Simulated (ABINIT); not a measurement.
## MoS2 (P6_3/mmc): G0W0 with and without spin-orbit coupling

Wanted: the effect of spin-orbit coupling on the quasiparticle gap of MoS2 (P6_3/mmc).

Method: PBE and many-body steps on it, plane waves, in ABINIT 10.8.3.

The database entry behind the starting cell differs from later determinations by our own check (about 0.3 % long), so it need not match the best structure at ambient conditions.

**1. The starting structure**

It takes space group P6_3/mmc (No. 194, hexagonal). Conventional cell: a = 3.169 Å, b = 3.169 Å, c = 12.324 Å, α = 90.00°, β = 90.00°, γ = 120.00°. Nearest to Mo lie 6 S at 2.41 Å. Nearest to S lie 3 Mo at 2.41 Å. Farther neighbours and most contacts between anions are not listed.

The cell and positions come from the Crystallography Open Database and are kept as given unless a step says otherwise.

**2. Empty states on the mesh, 3×3×1 mesh, 84 bands**

This step: ABINIT 10.8.3; DFT, PBE, plane waves, norm-conserving pseudopotentials.

The sums over transitions need many empty states on a uniform mesh; this step solves for them.

The input, run.abi:

```
acell 3*1.0 Angstrom
rprim 
  3.169000000004 -0.000000000001 0.000000000000
  -1.584500000001 2.744434504597 0.000000000000
  0.000000000000 0.000000000000 12.324000000000
ntypat 2
znucl 42 16
natom 6
typat 1 1 2 2 2 2
xred 
  0.333333333333 0.666666666667 0.250000000000
  0.666666666667 0.333333333333 0.750000000000
  0.333333333333 0.666666666667 0.623000000000
  0.666666666667 0.333333333333 0.123000000000
  0.333333333333 0.666666666667 0.877000000000
  0.666666666667 0.333333333333 0.377000000000
pp_dirpath "pseudos"
pseudos "Mo.upf, S.upf"
ecut 36
ngkpt 3 3 1
nshiftk 1
shiftk 0 0 0
kptopt 1
chksymbreak 0
iscf -2
irdden 1
istwfk *1
nband 84
nbdbuf 6
tolwfr 1e-09
nstep 60
prtvol 0
indata_prefix "in"
outdata_prefix "out"
tmpdata_prefix "tmp"
```

Run with:

```
$ OMP_NUM_THREADS=2 mpirun -n 3 abinit run.abi > log
```

Numbers of over 12 decimals in the logs are rounded to 6 here.

The log of the run:

```text
.Version 10.8.3 of ABINIT. v10.8.2 released Aug 2026.

 Symmetries : space group P6_3/m m c (#194); Bravais hP (primitive hexag.)
[... echo of the input left out ...]
== DATASET  1 ==================================================================
-   mpi_nproc: 3, omp_nthreads: 2 (-1 if OMP is not activated)

--- !DatasetInfo
iteration_state: {dtset: 1, }
dimensions: {natom: 6, nkpt: 3, mband: 84, nsppol: 1, nspinor: 1, nspden: 1, mpw: 7476, }
cutoff_energies: {ecut:  36.0, pawecutdg:  -1.0, }
[...]
1.04283    1.07230    1.09567    1.11341    1.11341    1.18519    1.18519    1.22269
   1.23606    1.23606    1.25985    1.25985    1.30033    1.30033    1.30254    1.32148
   1.34078    1.34078    1.34708    1.40404
 prteigrs : prtvol=0 or 1, do not print more k-points.

== END DATASET(S) ==============================================================
================================================================================

 -outvars: echo values of variables after computation  --------
            nband          84
             nkpt           3
          spgroup         194
 [... the other variables as echoed above ...]

 Calculation completed.
```

It took 33 s on 3 MPI ranks of Arm Neoverse N1, shared host; peak memory 0.28 GiB; 2.3 min of CPU time.

This step gave:

| Property | Result |
| --- | --- |
| gap | 1.052 eV |
| k of the valence top | 0, 0, 0 |
| k of the conduction bottom | 0.3333, 0.3333, 0 |
| least direct gap | 1.654 eV |
| k points computed | 3 |
| lowest point of the top converged band, above the valence top | 26.69 eV |

On this mesh the gap is 1.052 eV.

The density comes from a self-consistent run that is not shown.

**3. Screening, 3×3×1 mesh, 78 bands, screening to 98 eV**

The RPA dielectric matrix is built and inverted for each q.

This step: RPA screening on PBE, plane waves, norm-conserving pseudopotentials.

Edit run.abi of step 2 so:

```diff
@@ -24,10 +24,11 @@
 chksymbreak 0
-iscf -2
-irdden 1
 istwfk *1
-nband 84
-nbdbuf 6
-tolwfr 1e-09
-nstep 60
-prtvol 0
+occopt 1
+irdwfk 1
+optdriver 3
+nband 78
+ecuteps 3.6
+inclvkb 0
+awtr 1
+symchi 1
 indata_prefix "in"
```

Run with:

```
$ OMP_NUM_THREADS=1 mpirun -n 8 abinit run.abi > log
```

The log of the run:

```text
.Version 10.8.3 of ABINIT. v10.8.2 released Aug 2026.

 Symmetries : space group P6_3/m m c (#194); Bravais hP (primitive hexag.)
[... echo of the input left out ...]
== DATASET  1 ==================================================================
-   mpi_nproc: 8, omp_nthreads: 1 (-1 if OMP is not activated)

--- !DatasetInfo
iteration_state: {dtset: 1, }
dimensions: {natom: 6, nkpt: 3, mband: 78, nsppol: 1, nspinor: 1, nspden: 1, mpw: 7476, }
cutoff_energies: {ecut:  36.0, pawecutdg:  -1.0, }
electrons: {nelect:   5.20000000E+01, charge:   0.00000000E+00, occopt:   1.00000000E+00, tsmear:   1.00000000E-02, }

 SCREENING: Calculation of the susceptibility and dielectric matrices

 Based on a program developped by R.W. Godby, V. Olevano, G. Onida, and L. Reining.
 Incorporated in ABINIT by V. Olevano, G.-M. Rignanese, and M. Torrent.
.Using double precision arithmetic ; gwpc =  8

[... cell and pseudopotentials left out ...]
--------------------------------------------------------------------------------

 ==== K-mesh for the wavefunctions ====
 Number of points in the irreducible wedge :     3
[... list of points left out ...]
 Together with 24 symmetry operations and time-reversal symmetry
 yields     9 points in the full Brillouin Zone.

 ==== Q-mesh for the screening function ====
 Number of points in the irreducible wedge :     3
[... list of points left out ...]
 Together with 24 symmetry operations and time-reversal symmetry
 yields     9 points in the full Brillouin Zone.

 setmesh: FFT mesh size selected  =    20x   20x   90
          total number of points  =        36000

 vcoul_init : cutoff-mode = AUXILIARY_FUNCTION
 q-points for optical limit:   1
     1)      0.000010    0.000020    0.000030

- screening: taking advantage of time-reversal symmetry
- Maximum band index for partially occupied states nbvw = 26
- Remaining bands to be divided among processors   nbcw = 52
- Number of bands treated by each node ~6

 Number of electrons calculated from density =   52.0000; Expected =   52.0000
 average of density, n =  0.071892
 r_s =    1.4919
 omega_plasma =   25.8640 [eV]

 calculating chi0 at frequencies [eV] :
  1    0.000000E+00    0.000000E+00
  2    0.000000E+00    2.586399E+01

--------------------------------------------------------------------------------
  q-point number  1        q = ( 0.000000, 0.000000, 0.000000) [r.l.u.]
--------------------------------------------------------------------------------
[... chi0 elements left out ...]
 For q-point:  0.000010 0.000020 0.000030
  dielectric constant =  19.3059
  dielectric constant without local fields =  21.6735

  Average fulfillment of the sum rule on Im[epsilon] for q-point    1 :     62.63  [%]
[... wings left out ...]
  q-point number  2        q = ( 0.333333, 0.000000, 0.000000) [r.l.u.]
--------------------------------------------------------------------------------
[... chi0 elements left out ...]
  Average fulfillment of the sum rule on Im[epsilon] for q-point    2 :     55.67  [%]

 [... 1 further q-points ...]
```

Elapsed: 11 s, on 8 MPI ranks; peak memory 1.1 GiB.

This step gave:

```
ε∞ with local fields, on this mesh, along the program's q direction : 19.31
the same without local fields                                       : 21.67
plasma frequency                                                    : 25.86 eV
plane waves in the screening matrix                                 : 253
```

Local fields lower ε∞ by 11 %. On a Γ-centred mesh this coarse the value itself is usually too large, while a short band sum pulls it down.

**4. Scalar-relativistic**

The self-energy is evaluated for the states that the input lists, and the levels follow from it, in one-shot runs by the linearised quasiparticle equation.

This step: G0W0 on PBE, plane waves, norm-conserving pseudopotentials.

Edit run.abi of step 3 so:

```diff
@@ -27,8 +27,17 @@
 irdwfk 1
-optdriver 3
+optdriver 4
 nband 78
+gwcalctyp 0
+ecutsigx 36
+symsigma 1
+nkptgw 2
+kptgw 
+  0.0000000000 0.0000000000 0.0000000000
+  0.3333333333 0.3333333333 0.0000000000
+bdgw 
+  25 28
+  25 28
 ecuteps 3.6
-inclvkb 0
-awtr 1
-symchi 1
+irdscr 1
+ppmodel 1
 indata_prefix "in"
```

The log of the run:

```text
.Version 10.8.3 of ABINIT. v10.8.2 released Aug 2026.

 Symmetries : space group P6_3/m m c (#194); Bravais hP (primitive hexag.)
[... echo of the input left out ...]
== DATASET  1 ==================================================================
-   mpi_nproc: 8, omp_nthreads: 1 (-1 if OMP is not activated)

--- !DatasetInfo
iteration_state: {dtset: 1, }
dimensions: {natom: 6, nkpt: 3, mband: 78, nsppol: 1, nspinor: 1, nspden: 1, mpw: 7476, }
cutoff_energies: {ecut:  36.0, pawecutdg:  -1.0, }
electrons: {nelect:   5.20000000E+01, charge:   0.00000000E+00, occopt:   1.00000000E+00, tsmear:   1.00000000E-02, }

 SIGMA: Calculation of the GW corrections

 Based on a program developped by R.W. Godby, V. Olevano, G. Onida, and L. Reining.
 Incorporated in ABINIT by V. Olevano, G.-M. Rignanese, and M. Torrent.
.Using double precision arithmetic ; gwpc =  8

[... cell and pseudopotentials left out ...]
--------------------------------------------------------------------------------

 ==== K-mesh for the wavefunctions ====
 Number of points in the irreducible wedge :     3
[... list of points left out ...]
 Together with 24 symmetry operations and time-reversal symmetry
 yields     9 points in the full Brillouin Zone.

 ==== Q-mesh for screening function ====
 Number of points in the irreducible wedge :     3
[... list of points left out ...]
 Together with 24 symmetry operations and time-reversal symmetry
 yields     9 points in the full Brillouin Zone.

 vcoul_init : cutoff-mode = AUXILIARY_FUNCTION
 q-points for optical limit:   1
     1)      0.000010    0.000020    0.000030
 setmesh: FFT mesh size selected  =    32x   32x  128
          total number of points  =       131072

 Number of electrons calculated from density =   52.0000; Expected =   52.0000
 average of density, n =  0.071892
 r_s =    1.4919
 omega_plasma =   25.8640 [eV]

 === KS Band Gaps ===
  >>>> For spin  1
   Minimum direct gap =   1.6539 [eV], located at k-point      :   0.3333  0.3333  0.0000
   Fundamental gap    =   1.0518 [eV], Top of valence bands at :   0.0000  0.0000  0.0000
                                       Bottom of conduction at :   0.3333  0.3333  0.0000
 SIGMA fundamental parameters:
 PLASMON POLE MODEL  1
 number of plane-waves for SigmaX                 7437
 number of plane-waves for SigmaC and W            253
 number of plane-waves for wavefunctions          7437
 number of bands                                    78
 number of independent spin polarizations            1
 number of spinorial components                      1
 number of k-points in IBZ                           3
 number of q-points in IBZ                           3
 number of symmetry operations                      24
 number of k-points in BZ                            9
 number of q-points in BZ                            9
 number of frequencies for dSigma/dE                 9
 frequency step for dSigma/dE [eV]                0.25
 number of omega for Sigma on real axis              0
 max omega for Sigma on real axis  [eV]           0.00
 zcut for avoiding poles [eV]                     0.10

 EPSILON^-1 parameters (SCR file):
 dimension of the eps^-1 matrix on file            253
 dimension of the eps^-1 matrix used               253
 number of plane-waves for wavefunctions          7437
 number of bands                                    78
 number of q-points in IBZ                           3
 number of frequencies                               2
 number of real frequencies                          1
 number of imag frequencies                          1

 matrix elements of self-energy operator (all in [eV])

 Perturbative Calculation

--- !SelfEnergy_ee
iteration_state: {dtset: 1, }
kpoint     : [   0.000,    0.000,    0.000, ]
spin       : 1
KS_gap     :    2.100
QP_gap     :    2.592
Delta_QP_KS:    0.493
data: !SigmaeeData |
     Band     E0 <VxcDFT>   SigX SigC(E0)      Z dSigC/dE  Sig(E)    E-E0       E
       25   7.290 -15.395 -16.765   2.055   0.780  -0.282 -14.861   0.535   7.825
       26   8.434 -16.370 -17.413   1.878   0.778  -0.286 -15.721   0.649   9.084
       27  10.534 -15.683 -10.950  -3.275   0.783  -0.277 -14.541   1.142  11.676
       28  10.534 -15.683 -10.950  -3.275   0.783  -0.277 -14.541   1.142  11.676

--- !SelfEnergy_ee
iteration_state: {dtset: 1, }
kpoint     : [   0.333,    0.333,    0.000, ]
spin       : 1
KS_gap     :    1.654
QP_gap     :    2.287
Delta_QP_KS:    0.633
data: !SigmaeeData |
     Band     E0 <VxcDFT>   SigX SigC(E0)      Z dSigC/dE  Sig(E)    E-E0       E
       25   7.670 -16.196 -17.477   2.129   0.780  -0.283 -15.535   0.661   8.332
       26   7.832 -16.549 -17.783   2.134   0.779  -0.284 -15.848   0.701   8.533
       27   9.486 -17.601 -12.714  -3.167   0.775  -0.290 -16.268   1.333  10.819
       28   9.486 -17.601 -12.714  -3.167   0.775  -0.290 -16.268   1.333  10.819

== END DATASET(S) ==============================================================
================================================================================

 -outvars: echo values of variables after computation  --------
           etotal      0.0000000000E+00
            nband          78
             nkpt           3
          spgroup         194
 [... the other variables as echoed above ...]

 Calculation completed.
```

Wall time 8.9 s (8 MPI ranks); peak memory 1 GiB.

This step gave:

```
G0W0 gap on the points computed              : 1.735 eV
starting gap on the mesh                     : 1.052 eV
k of the valence top                         : 0, 0, 0
k of the conduction bottom                   : 0.3333, 0.3333, 0
Z at the valence top                         : 0.778
Z at the conduction bottom                   : 0.775
least direct G0W0 gap on the computed points : 2.286 eV
```

The gap on the mesh goes from 1.05 eV to 1.74 eV, a correction of +0.68 eV.

**5. Empty states on the mesh, 3×3×1 mesh, 170 bands**

This step: DFT, PBE with spin-orbit coupling, plane waves, norm-conserving pseudopotentials.

Edit run.abi of step 4 so:

```diff
@@ -19,2 +19,3 @@
 ecut 36
+nspinor 2
 ngkpt 3 3 1
@@ -24,20 +25,10 @@
 chksymbreak 0
+iscf -2
+irdden 1
 istwfk *1
-occopt 1
-irdwfk 1
-optdriver 4
-nband 78
-gwcalctyp 0
-ecutsigx 36
-symsigma 1
-nkptgw 2
-kptgw 
-  0.0000000000 0.0000000000 0.0000000000
-  0.3333333333 0.3333333333 0.0000000000
-bdgw 
-  25 28
-  25 28
-ecuteps 3.6
-irdscr 1
-ppmodel 1
+nband 170
+nbdbuf 14
+tolwfr 1e-09
+nstep 60
+prtvol 0
 indata_prefix "in"
```

Run with:

```
$ OMP_NUM_THREADS=2 mpirun -n 3 abinit run.abi > log
```

The log of the run:

```text
.Version 10.8.3 of ABINIT. v10.8.2 released Aug 2026.

 Symmetries : space group P6_3/m m c (#194); Bravais hP (primitive hexag.)
[... echo of the input left out ...]
== DATASET  1 ==================================================================
-   mpi_nproc: 3, omp_nthreads: 2 (-1 if OMP is not activated)

--- !DatasetInfo
iteration_state: {dtset: 1, }
dimensions: {natom: 6, nkpt: 3, mband: 170, nsppol: 1, nspinor: 2, nspden: 1, mpw: 7476, }
cutoff_energies: {ecut:  36.0, pawecutdg:  -1.0, }
[...]
1.29288    1.29288    1.30254    1.30254    1.30709    1.30709    1.32154    1.32154
   1.33972    1.33972    1.34210    1.34210    1.34825    1.34825    1.40370    1.40742
   1.42115    1.42587
 prteigrs : prtvol=0 or 1, do not print more k-points.

== END DATASET(S) ==============================================================
================================================================================

 -outvars: echo values of variables after computation  --------
            nband         170
             nkpt           3
          spgroup         194
 [... the other variables as echoed above ...]

 Calculation completed.
```

Elapsed: 3.5 min, on 3 MPI ranks; peak memory 0.39 GiB; 15 min of CPU time.

This step gave:

| Property | Result |
| --- | --- |
| gap | 1.045 eV |
| k of the valence top | 0, 0, 0 |
| k of the conduction bottom | 0.3333, 0.3333, 0 |
| least direct gap | 1.622 eV |
| k points computed | 3 |
| lowest point of the top converged band, above the valence top | 26.69 eV |

On this mesh the gap is 1.045 eV.

The density comes from a self-consistent run that is not shown, made with spin-orbit coupling and fully relativistic files.

**6. Screening, 3×3×1 mesh, 156 bands, screening to 98 eV**

This step: RPA screening on PBE with spin-orbit coupling, plane waves, norm-conserving pseudopotentials.

Edit run.abi of step 5 so:

```diff
@@ -25,10 +25,11 @@
 chksymbreak 0
-iscf -2
-irdden 1
 istwfk *1
-nband 170
-nbdbuf 14
-tolwfr 1e-09
-nstep 60
-prtvol 0
+occopt 1
+irdwfk 1
+optdriver 3
+nband 156
+ecuteps 3.6
+inclvkb 0
+awtr 1
+symchi 1
 indata_prefix "in"
```

Run with:

```
$ OMP_NUM_THREADS=1 mpirun -n 8 abinit run.abi > log
```

The log of the run:

```text
.Version 10.8.3 of ABINIT. v10.8.2 released Aug 2026.

 Symmetries : space group P6_3/m m c (#194); Bravais hP (primitive hexag.)
[... echo of the input left out ...]
== DATASET  1 ==================================================================
-   mpi_nproc: 8, omp_nthreads: 1 (-1 if OMP is not activated)

--- !DatasetInfo
iteration_state: {dtset: 1, }
dimensions: {natom: 6, nkpt: 3, mband: 156, nsppol: 1, nspinor: 2, nspden: 1, mpw: 7476, }
cutoff_energies: {ecut:  36.0, pawecutdg:  -1.0, }
electrons: {nelect:   5.20000000E+01, charge:   0.00000000E+00, occopt:   1.00000000E+00, tsmear:   1.00000000E-02, }

 SCREENING: Calculation of the susceptibility and dielectric matrices

 Based on a program developped by R.W. Godby, V. Olevano, G. Onida, and L. Reining.
 Incorporated in ABINIT by V. Olevano, G.-M. Rignanese, and M. Torrent.
.Using double precision arithmetic ; gwpc =  8

[... cell and pseudopotentials left out ...]
--------------------------------------------------------------------------------

 ==== K-mesh for the wavefunctions ====
 Number of points in the irreducible wedge :     3
[... list of points left out ...]
 Together with 24 symmetry operations and time-reversal symmetry
 yields     9 points in the full Brillouin Zone.

 ==== Q-mesh for the screening function ====
 Number of points in the irreducible wedge :     3
[... list of points left out ...]
 Together with 24 symmetry operations and time-reversal symmetry
 yields     9 points in the full Brillouin Zone.

 setmesh: FFT mesh size selected  =    20x   20x   90
          total number of points  =        36000

 vcoul_init : cutoff-mode = AUXILIARY_FUNCTION
 q-points for optical limit:   1
     1)      0.000010    0.000020    0.000030

- screening: taking advantage of time-reversal symmetry
- Maximum band index for partially occupied states nbvw = 52
- Remaining bands to be divided among processors   nbcw = 104
- Number of bands treated by each node ~13

 Number of electrons calculated from density =   52.0000; Expected =   52.0000
 average of density, n =  0.071892
 r_s =    1.4919
 omega_plasma =   25.8640 [eV]

 calculating chi0 at frequencies [eV] :
  1    0.000000E+00    0.000000E+00
  2    0.000000E+00    2.586399E+01

--------------------------------------------------------------------------------
  q-point number  1        q = ( 0.000000, 0.000000, 0.000000) [r.l.u.]
--------------------------------------------------------------------------------
[... chi0 elements left out ...]
 For q-point:  0.000010 0.000020 0.000030
  dielectric constant =  19.4427
  dielectric constant without local fields =  21.8231

  Average fulfillment of the sum rule on Im[epsilon] for q-point    1 :     62.70  [%]
[... wings left out ...]
  q-point number  2        q = ( 0.333333, 0.000000, 0.000000) [r.l.u.]
--------------------------------------------------------------------------------
[... chi0 elements left out ...]
  Average fulfillment of the sum rule on Im[epsilon] for q-point    2 :     55.65  [%]

 [... 1 further q-points ...]
```

Elapsed: 60 s, on 8 MPI ranks; peak memory 2.7 GiB.

This step gave:

```yaml
eps_infinity_with_local_fields_on_this_mesh_along_the_program_s_q_direction: 19.44
the_same_without_local_fields: 21.82
plasma_frequency: 25.86 eV
plane_waves_in_the_screening_matrix: 253
```

[end of part 1 of 2]

[Paths, hosts, dates, memory and timing lines, banners, echoed tables and standing remarks are left out of the program output.]

[Logs are printed without paths, hosts, clocks, repeated set-up lines and the standing remarks that a program may print on its own settings, such as how far it seeks lower states.]

[Runs of the session that timed out or met a known fault of the program may be left out.]

[Hosts, paths, dates, database ids (printed as entryN), source tags and the programs' standing remarks are cut or masked in the printed files.]

[G0W0 gaps are taken among the corrected bands and points alone; a level outside them can change the order at an edge.]

[Where the unnamed code stands beside ABINIT at settings called matched, ABINIT's density can come from a denser mesh and the files from another edition; pairs whose starting gaps differed by over 0.03 eV were left out, so agreement reads better than it is.]
